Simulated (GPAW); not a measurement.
## AlP (F-43m): ε∞ against the local-field cutoff

The size of the dielectric matrix of AlP (F-43m) is raised step by step, on the same bands.

The structure is cubic, space group F-43m (No. 216). Conventional cell: a = 5.451 Å, b = 5.451 Å, c = 5.451 Å, α = 90.00°, β = 90.00°, γ = 90.00°. P on site c has 4 Al at 2.36 Å as nearest neighbours. Al on site a has 4 P at 2.36 Å as nearest neighbours.

Method: GPAW 26.7.0, PBE, RPA, k-mesh 11×11×11, Lorentzian half width 0.15 eV.

Launch of the response step: `OMP_NUM_THREADS=1 python df.py`. The series took 86 s in all, its band step included, on 1 thread of Arm Neoverse V1, with other jobs on the host.

```tsv
cutoff (eV)	time of the step (s)	ε∞
40	4	7.7127
60	5	7.5330
100	6	7.4787
150	13	?
```

The number of plane waves grows as cutoff^(3/2); a common extrapolation takes the result as linear in its inverse.

Working, on the rows shown:

| x = cutoff^(−3/2) (eV^−3/2) | y = ε∞ |
| --- | --- |
| 0.00395285 | 7.7127 |
| 0.00215166 | 7.533 |
| 0.001 | 7.4787 |

Means: x̄ = 0.0023682, ȳ = 7.5748. Σ(x − x̄)(y − ȳ) = 0.0003591, Σ(x − x̄)² = 4.430e-06. Slope = 0.0003591 / 4.430e-06 = 81.05; intercept = ȳ − slope · x̄ = 7.3829. The line misses the rows shown by at most 0.024.

Task: What does the fit predict for the withheld row, and how well does it do?

Result: At x = 0.00054433 the line gives y = 7.427. The run gave 7.4752, so the extrapolation is off by 0.048, 20 % of the range in the table. The law describes these rows poorly: it misses even the rows shown by over a tenth of the range.

Refitted with all rows, the slope is 71.53 and the intercept 7.4131. The line reaches 7.413 at infinite cutoff, 0.8 % from the last run, while the last two runs differ by 0.05 %. ε∞ moves in steps as shells of reciprocal vectors enter, so the limit is good only to about the larger of these. The cell comes from an older database entry, whose edges can be off by a per cent or so. Excitons are left out; PBE gaps are as a rule too small. The values come from a sum over the points of one k-mesh and carry its error, which grows as the direct gap shrinks.

[Logs are printed without paths, hosts, clocks, repeated set-up lines and the standing remarks that a program may print on its own settings, such as how far it seeks lower states.]
